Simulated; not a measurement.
# Vibrations at H_i in LaOF (P4/nmm)

Aim: the vibrational modes that H_i brings to LaOF (P4/nmm) at charge +1. Model: a cell of 48 host atoms with 1 H put in, relaxed beforehand.

Method: plane-wave PAW DFT, r2SCAN; finite-displacement force constants among the atoms nearest to a defect, the others at rest.

**1. The starting structure**

The cell holds 49 atoms: 16 La, 16 O, 16 F and 1 H. Cell: a = 8.154 Å, b = 8.154 Å, c = 11.651 Å, α = 90.0°, β = 90.0°, γ = 90.0°. It derives from LaOF (space group P4/nmm). Nearest the centre at fractional (0.375, 0.500, 0.804): O45 at 1.14 Å, H49 at 1.32 Å, La19 at 1.36 Å, O10 at 2.31 Å, O22 at 2.35 Å, F42 at 2.45 Å, La44 at 2.99 Å, O21 at 3.13 Å. The cell carries charge +1.

The cell's shortest repeat is 8.2 Å.

**2. Vibrational modes, charge +1**

Displacing only the atoms next to the defect is far cheaper than the whole cell and serves for modes that stay there; each atom costs up to six self-consistent solves.

The 8 atoms nearest to the defect's light atom are displaced in turn, the others stay at rest.

phon.qp1/input.yaml

```yaml
crystal:
  lattice:
    - [8.15362082, 0.0, 0.0]
    - [0.0, 8.15362082, 0.0]
    - [0.0, 0.0, 11.65075353]
  atoms:
    - { symbol: La, position: [0.24768973246, -0.00029319963, 0.35570395327] }
    - { symbol: La, position: [-0.00175739736, 0.24976631789, 0.14320983053] }
    - { symbol: O, position: [-0.00176981264, 0.00071305791, 0.24978932346] }
    - { symbol: O, position: [0.24857209947, 0.25064354695, 0.24959062216] }
    - { symbol: F, position: [0.24507657479, 0.25365658314, -0.00141141091] }
    - { symbol: F, position: [-0.00179327233, 0.00199442225, -0.00200920921] }
    - { symbol: La, position: [0.24836650414, 0.00421852003, 0.85769292676] }
    - { symbol: La, position: [-0.0017301497, 0.25113884012, 0.64106655651] }
    - { symbol: O, position: [-0.00176889759, 0.00252584913, 0.74868466198] }
    - { symbol: O, position: [0.25390172244, 0.25545613991, 0.7496912441] }
    - { symbol: F, position: [0.24872172457, 0.24668217407, 0.49943388035] }
    - { symbol: F, position: [-0.00170520785, 0.00101091829, 0.50051889257] }
    - { symbol: La, position: [0.24787073291, 0.50074787646, 0.35702321935] }
    - { symbol: La, position: [-0.00175586611, 0.75281799539, 0.14339253983] }
    - { symbol: O, position: [-0.00176829771, 0.50092276363, 0.25040281651] }
    - { symbol: O, position: [0.24835757717, 0.75037077141, 0.24927408697] }
    - { symbol: F, position: [0.24601557006, 0.75288601578, -0.00096172157] }
    - { symbol: F, position: [-0.00176855834, 0.50378824744, 0.00147637215] }
    - { symbol: La, position: [0.23244291545, 0.50751387944, 0.86408046099] }
    - { symbol: La, position: [-0.00177145147, 0.75363615147, 0.63908606918] }
    - { symbol: O, position: [-0.00176715071, 0.50296371788, 0.75246637771] }
    - { symbol: O, position: [0.25107590996, 0.74795913851, 0.7495330298] }
    - { symbol: F, position: [0.24877452924, 0.75115760453, 0.50055180785] }
    - { symbol: F, position: [-0.00176147677, 0.50006799715, 0.50209104301] }
    - { symbol: La, position: [0.74878086686, -0.00028298724, 0.35568692017] }
    - { symbol: La, position: [0.49820835392, 0.25129329163, 0.14165610042] }
    - { symbol: O, position: [0.49822823404, 0.00028675262, 0.24861809687] }
    - { symbol: O, position: [0.74787675808, 0.25066228711, 0.24955717992] }
    - { symbol: F, position: [0.75140155668, 0.25365215381, -0.00145580091] }
    - { symbol: F, position: [0.49824812268, 0.00314696386, -0.00372680268] }
    - { symbol: La, position: [0.74812541949, 0.00419986629, 0.85768990163] }
    - { symbol: La, position: [0.49825479952, 0.23531298693, 0.62930099121] }
    - { symbol: O, position: [0.49824834442, -0.00044435269, 0.74417384871] }
    - { symbol: O, position: [0.74259309475, 0.25543314645, 0.74966388172] }
    - { symbol: F, position: [0.74784779853, 0.24663596415, 0.49940510761] }
    - { symbol: F, position: [0.49826180182, -0.0064624375, 0.49935015763] }
    - { symbol: La, position: [0.74860609572, 0.50073927612, 0.35700254964] }
    - { symbol: La, position: [0.49823479847, 0.7506850219, 0.14159275529] }
    - { symbol: O, position: [0.49821546211, 0.50121039157, 0.2500764186] }
    - { symbol: O, position: [0.74809373971, 0.75036068926, 0.24925675617] }
    - { symbol: F, position: [0.7503872343, 0.75284270606, -0.00098940992] }
    - { symbol: F, position: [0.49826322959, 0.49892702259, -0.00441903287] }
    - { symbol: La, position: [0.76400277511, 0.50743652608, 0.86408535963] }
    - { symbol: La, position: [0.49824024954, 0.75380671079, 0.63942715915] }
    - { symbol: O, position: [0.49823737869, 0.49180041541, 0.75784611857] }
    - { symbol: O, position: [0.74542348965, 0.74795308009, 0.74951469987] }
    - { symbol: F, position: [0.7477681217, 0.75122289977, 0.50051838364] }
    - { symbol: F, position: [0.49833081786, 0.49825116852, 0.50539366452] }
    - { symbol: H, position: [0.49812045179, 0.39425827774, 0.8048816145] }
  host:
    repeats: [2, 2, 2]
    atoms:
      - { symbol: La, position: [0.5, 0.0, 0.71558582] }
      - { symbol: La, position: [0.0, 0.5, 0.28441418] }
      - { symbol: O, position: [0.0, 0.0, 0.5] }
      - { symbol: O, position: [0.5, 0.5, 0.5] }
      - { symbol: F, position: [0.5, 0.5, 0.0] }
      - { symbol: F, position: [0.0, 0.0, 0.0] }
total_charge: 1
basis:
  ecutwfc: 500
  xc_grid: 2
hamiltonian:
  xc: r2scan
kpoints:
  mp_grid: { grid: [1, 1, 1] }
scf:
  occupations: { method: fermi_dirac, width: 0.01 }
  max_iter: 80
output: {}
checkpoint:
  read: "../qp1.relax_smeared.run"
  write: "../phon.qp1.run"
  compress: false
  write_wavefunctions: false
  write_every: 100000
phonons:
  supercell: [1, 1, 1]
  displaced_sites: [9, 18, 31, 33, 41, 42, 44, 48]
```

Launch:

```sh
> dft run input.yaml --threads 4 --pin off --max-ram 7536MiB --backend cpu --events-out ev --progress --plain --runs-dir out
```

Numbers of over 12 decimals in the logs are rounded to 6 here.

What it wrote:

```text
[... repeated set-up lines and file paths are left out, and long positions are rounded to six places ...]
Warning: basis.xc_grid 2: finite-displacement phonons take 5 at the least, and a number is run as typed, so the frequencies can be off [figures from the program's tests cut]
Engine: dft, x86_64-unknown-linux-gnu
Pseudopotentials: kind: paw
Pseudopotential: La, paw, valence charge 11, recommended cutoff 500 eV (meta_gga), La.paw
Pseudopotential: O, paw, valence charge 6, recommended cutoff 500 eV (meta_gga), O.paw
Pseudopotential: F, paw, valence charge 7, recommended cutoff 500 eV (meta_gga), F.paw
Pseudopotential: H, paw, valence charge 1, recommended cutoff 500 eV (meta_gga), H.paw
Functional definition: r2SCAN
  parameter k0 = 0.174
  parameter k1 = 0.065
  parameter a1 = 4.9479
  exchange = r2scan_x(k0 = k0, k1 = k1, a1 = a1)
  correlation = r2scan_c
Crystal: 49 atoms, lattice volume = 774.560 Å³
Basis set: ecut = 500 eV, 19643 PW (Γ), exchange–correlation on 120×120×180 points (8 copies of the dense FFT grid, shifted against one another)
Bands: 241, of which v1, the nominal top of the filled ones, is band 192 counted from 1 (191 counted from 0)
Symmetry: 1 space group operations
k-points: 1
Non-local potential: La, projectors of the file, l = 0: 3, l = 1: 2, l = 2: 2, l = 3: 3
Non-local potential: O, projectors of the file, l = 0: 2, l = 1: 2, l = 2: 1
Non-local potential: F, projectors of the file, l = 0: 2, l = 1: 2, l = 2: 1
Non-local potential: H, projectors of the file, l = 0: 2, l = 1: 1
PAW form: soft (Blöchl's): semilocal exchange-correlation on the pseudo side does not see the compensation charge
PAW frozen core: La, regenerated for the run's functional (the file was generated under x = pbe(κ = 0.804, μ = 0.219515), c = pbe(β = 0.066725))
PAW frozen core: O, regenerated for the run's functional (the file was generated under x = pbe(κ = 0.804, μ = 0.219515), c = pbe(β = 0.066725))
PAW frozen core: F, regenerated for the run's functional (the file was generated under x = pbe(κ = 0.804, μ = 0.219515), c = pbe(β = 0.066725))
PAW one-centre angular grid: La, 974 points (default); XC on 160 Gauss nodes
PAW one-centre angular grid: O, 302 points (default); XC on 160 Gauss nodes
PAW one-centre angular grid: F, 302 points (default); XC on 160 Gauss nodes
PAW one-centre angular grid: H, 302 points (default); XC on 160 Gauss nodes
Initial density: read from a saved state, or passed on in memory by an earlier SCF of this step, an earlier step, the calling program or the single point that the run made first
Initial wavefunctions: those read from a saved state, or passed on in memory by an earlier step or the calling program
Functional: x = r2scan, c = r2scan; τ floored in thin density (d = 2e-4 eV/Å³)
iter 1 solved again at ethr=1.00e-12 eV; its pass at ethr=3.10e-3 eV (dr2=1.91e-9 eV) is discarded
SCF iter   1: F=—  HF=-122424.014262 eV  |F-HF|=—  |Δ(HF+E_count)|=         —  Δρ=4.28e-7  dr2=1.91e-9  dr2_τ=8.29e-11  ethr=1.00e-12  ⟨swp⟩=5.0  Hψ=865  notcnv=0
preconditioner: auto → Resta (q_TF=auto, 2.427 Å⁻¹)  ε∞=4.0  [insulator: Δε(μ)=5.022 eV  Ē_g=14.367 eV  σ=0.010 eV  W_gap=1.00  n_scr=188 (ndim 8)  ℏωp=25.0 eV  f_vac=0.080  D(μ)=0.00/eV (n_scr^D=0)  ε∞_Penn≈4.0]
SCF iter   2: F=—  HF=-122424.014262 eV  |F-HF|=—  |Δ(HF+E_count)|=  5.68e-10  Δρ=2.83e-7  dr2=9.35e-10  dr2_τ=2.64e-11  ethr=1.00e-12  ⟨swp⟩=1.0  Hψ=241  notcnv=0
SCF iter   3: F=—  HF=-122424.014262 eV  |F-HF|=—  |Δ(HF+E_count)|=  5.82e-10  Δρ=1.36e-7  dr2=1.27e-10  dr2_τ=2.08e-11  ethr=1.00e-12  ⟨swp⟩=1.0  Hψ=241  notcnv=0
SCF iter   4: F=-122424.014262 eV  HF=-122424.014262 eV  |F-HF|=1.46e-11  |Δ(HF+E_count)|=  4.37e-11  Δρ=3.10e-8  dr2=3.69e-12  dr2_τ=5.48e-13  ethr=1.00e-12  ⟨swp⟩=5.0  Hψ=816  notcnv=0
SCF 1 converged in 4 iterations: F = -122424.014262 eV  dr2 = 3.69e-12
[...]
SCF 10 converged in 5 iterations: F = -122424.014238 eV  dr2 = 2.09e-12
[...]
SCF 11 converged in 8 iterations: F = -122424.014230 eV  dr2 = 2.67e-12
[...]
SCF 12 converged in 5 iterations: F = -122424.014241 eV  dr2 = 9.61e-13
[...]
SCF 13 converged in 9 iterations: F = -122424.014248 eV  dr2 = 1.35e-12
[...]
SCF 14 converged in 5 iterations: F = -122424.014234 eV  dr2 = 9.48e-13
[...]
SCF 46 converged in 4 iterations: F = -122424.014200 eV  dr2 = 2.65e-12
[...]
SCF 47 converged in 9 iterations: F = -122424.014237 eV  dr2 = 6.58e-13
[...]
SCF 48 converged in 4 iterations: F = -122424.014218 eV  dr2 = 2.49e-12
[...]
SCF 49 converged in 9 iterations: F = -122424.014199 eV  dr2 = 1.80e-12
[...]
SCF 50 converged in 4 iterations: F = -122424.014239 eV  dr2 = 2.91e-12
SCF converged after 2 iterations
Free energy (F): -122424.014262 eV
Harris-Foulkes:  -122424.014262 eV  (|F-HF|=0.00e0)
Internal energy: -122424.014262 eV  (E = F + TS)
E sigma→0 (E₀):  -122424.014262 eV
Fermi energy:    10.224539 eV
--- Per-component energies (eV) ---
  E_band       = -1025.606842
  E_kinetic    = 9253.665251
  E_local      = -19837.282335  (includes V_loc(G=0)·N_el)
  E_nonlocal   = 3439.178775
  E_hartree    = 7310.954136
  E_xc         = -4589.611235
  E_vxc        = -6162.925292  (∫ρ·V_xc dr)
  E_paw        = -92818.714646  (= ΣΔE_a)
  E_vpaw       = -2718.882796  (= ΣTr[D̂ρ^β])
  E_aug_tail   = 0.031156  (compensation charges beyond the density's cutoff)
  E_vtau       = 378.700128  (kinetic-family band-sum trace: ∫τ·v_τ [+ j·A + Jᵃ·Aᵃ] dr)
  E_ewald      = -25182.318244
  E_core_change = 0.082879  (= ΣΔE_core)
  E_smearing   = -0.000000  (= −TS)
  E_closure    = 0.000000  (closes the sum)
  E_deformation_potential = 18.285735  (in the stress; not in F)
  Σ components = -122424.014262   (vs F -122424.014262, Δ=0.00e0)
--- Forces (eV/Å), atoms counted from 1 ---
  atom   1  La    -0.00158357    -0.00131164     0.00687115
  atom   2  La    -0.00135662     0.00124322    -0.00159549
  [... 2 atoms left out ...]
  atom   5  F      0.00284935     0.00029914     0.00187723
  [... 4 atoms left out ...]
  atom  10  O     -0.00002460    -0.00229678     0.00285543
  [... 8 atoms left out ...]
  atom  19  La    -0.00581249     0.00173943    -0.00580437
  [... 1 atom left out ...]
  atom  21  O      0.00062939    -0.00135080     0.00443570
  atom  22  O      0.00005209     0.00076577     0.00424910
  [... 9 atoms left out ...]
  atom  32  La     0.00235942     0.00319899     0.00334338
  [... 9 atoms left out ...]
  atom  42  F     -0.00132422    -0.00027606    -0.00099227
  [... 1 atom left out ...]
  atom  44  La     0.00161119    -0.00200164    -0.00388094
  atom  45  O     -0.00074709     0.00319097     0.00783617
  [... 3 atoms left out ...]
  atom  49  H      0.00114690    -0.00348689     0.00238852
  max |Σ_I F_I| component: 1.21e-2 eV/Å
--- Band table (eV) ---
  k-point 0: bands = ["-22.9754", "-22.8777", "-22.8539", "-22.7775", [... 233 left out ...] "13.7941", "13.8040", "13.8119", "13.8163"]
--- Phonons: 48 displaced members + reference (amplitude 0.0025 Å, Σ member SCF iterations 310) ---
  symmetry images taken by strict's conditions (phonons.symmetry_images: auto; settled by no image being taken that strict refuses)
  force constants formed among 8 of 49 sites (O 9, La 18, La 31, O 33, F 41, La 42, O 44, H 48); the other 41 at rest. The modes move the named sites alone.
  the frequencies, the zero-point energy and the sums are of the block with the acoustic sum rule laid on its rows. Row sums over every site: 3.0e-2 eV/Å² at the most
  transpose residual: 5.1e-4 eV/Å²
  largest component of a force at the reference: 7.9e-3 eV/Å on a named site, 9.0e-3 eV/Å on a site at rest
  frequencies among the named sites at Γ of the cell (cm⁻¹): 107.83 124.98 125.05 139.80 143.57 149.23 154.79 165.93 198.59 210.23 216.23 227.46 265.36 276.53 315.73 324.22 338.61 374.19 399.61 423.18 430.01 838.99 915.46 3681.91
  unstable modes among the named sites: 0
  frequencies as built, with no sum rule (cm⁻¹): 107.87 124.99 125.02 139.82 143.59 149.33 154.79 165.94 198.62 210.99 216.27 227.45 265.28 276.90 315.32 323.71 338.85 373.65 399.99 423.27 430.12 838.97 916.20 3682.07
  zero-point energy: 0.653860 eV/cell   skipped modes (ω ≤ 0): 0
  not written: the harmonic force-constant file, the file of eigenvectors (these modes' are written with the force constants), the density of states and the dispersion, which are of every site
```

The job ended after 9.9 min (4 threads of AMD EPYC 7R43, shared host; peak memory 1.3 GiB; 36 min of CPU time).

The column dr2 measures how far the density is from self-consistency, as an energy; F and HF (Harris–Foulkes) agree once it is small.

Frequencies (cm⁻¹): 108, 125, 125, 140, 144, 149, 155, 166, 199, 210, 216, 227, 265, 277, 316, 324, 339, 374, 400, 423, 430, 839, 915, 3682.

The highest modes, neighbours within 0.3 cm⁻¹ together, with the atoms that hold the largest share of the mass-weighted motion:

```csv
mode (cm⁻¹),modes,mostly on,share
3682,1,H49,0.94
915,1,H49,0.98
839,1,H49,0.97
430,1,3 O atoms,0.97
423,1,3 O atoms,0.98
400,1,3 O atoms,0.97
374,1,3 O atoms,0.93
339,1,3 O atoms,1.00
324,1,2 O atoms,0.96
316,1,3 O atoms,0.70
277,1,3 O atoms,0.91
265,1,3 O atoms,0.95
```

Displacements in the mode at 3682 cm⁻¹, the longest set to 1:

```csv
atom,x,y,z
H49,0.00,-0.82,0.57
O45,0.00,0.05,-0.04
```

The same force constants with one atom's mass changed (harmonic; one of equivalent atoms and modes; a selection: the three modes with most weight on each atom were tried, and rows pass where the shift fits the atom's share). 0.113 u is the muon, whose zero-point motion makes the harmonic value poor.

```csv
atom,mass (u),new mass (u),mode (cm⁻¹),with the new mass (cm⁻¹),old over new
H49,1.008,0.113,3682,10681,0.345
H49,1.008,0.113,916,2710,0.338
H49,1.008,0.113,839,2471,0.340
H49,1.008,2.014,3682,2683,1.373
H49,1.008,2.014,916,654,1.400
H49,1.008,2.014,839,604,1.389
H49,1.008,3.016,3682,2254,1.633
H49,1.008,3.016,916,541,1.691
H49,1.008,3.016,839,507,1.655
O45,15.999,17.999,423,410,1.031
O10,15.999,17.999,400,389,1.026
O10,15.999,17.999,339,328,1.031
O10,15.999,17.999,324,318,1.018
O45,15.999,17.999,316,307,1.029
O45,15.999,17.999,276,265,1.043
```

**3. What came out**

```yaml
atoms_displaced: 8
highest_modes: 3682, 915, 839, 430 cm⁻¹
highest_mode_lies_on: H49, share 0.94
```

What this shows: The highest mode among the displaced atoms lies at 3682 cm⁻¹, with a share of 0.94 on H49. More than 3 % above the host's highest zone-centre mode (524 cm⁻¹, from a linear-response run of the host's unit cell, which may be at another functional or a lower cutoff, so it is good to some per cent) lie 3682 cm⁻¹ (H49), 915 cm⁻¹ (H49), 839 cm⁻¹ (H49). A mode above the host's spectrum can't spread into the crystal, and holding atoms can only lower the highest mode, so that one is local unless the host has higher modes off the zone centre. In the relaxed cell the nearest neighbours of H49 are O45 at 0.97 Å, O10 at 2.38 Å and F42 at 2.38 Å. Deuterium moves the 3682 cm⁻¹ mode to 2683 cm⁻¹, a ratio of 1.373 against √2 = 1.414 for a hydrogen on a fixed wall. These values are harmonic: anharmonicity lowers a free stretch of hydrogen by some per cent, and for hydrogen in a short hydrogen bond or a bridge it is much larger. Limits: harmonic modes at zero temperature, the far atoms held, one cell of 49 atoms sampled at the zone centre, and r2SCAN's own bond lengths, which move frequencies by a few per cent. The run warns that the grid of the exchange–correlation energy is coarse for finite displacements.

[Logs are printed without paths, hosts, clocks, repeated set-up lines and the standing remarks that a program may print on its own settings, such as how far it seeks lower states.]

[Hosts, paths, dates, database ids (printed as entryN), source tags and the programs' standing remarks are cut or masked in the printed files.]

[For some hosts the program warned that the k-mesh of the response run may be too coarse for force constants and the static dielectric constant; such warnings are not shown here.]
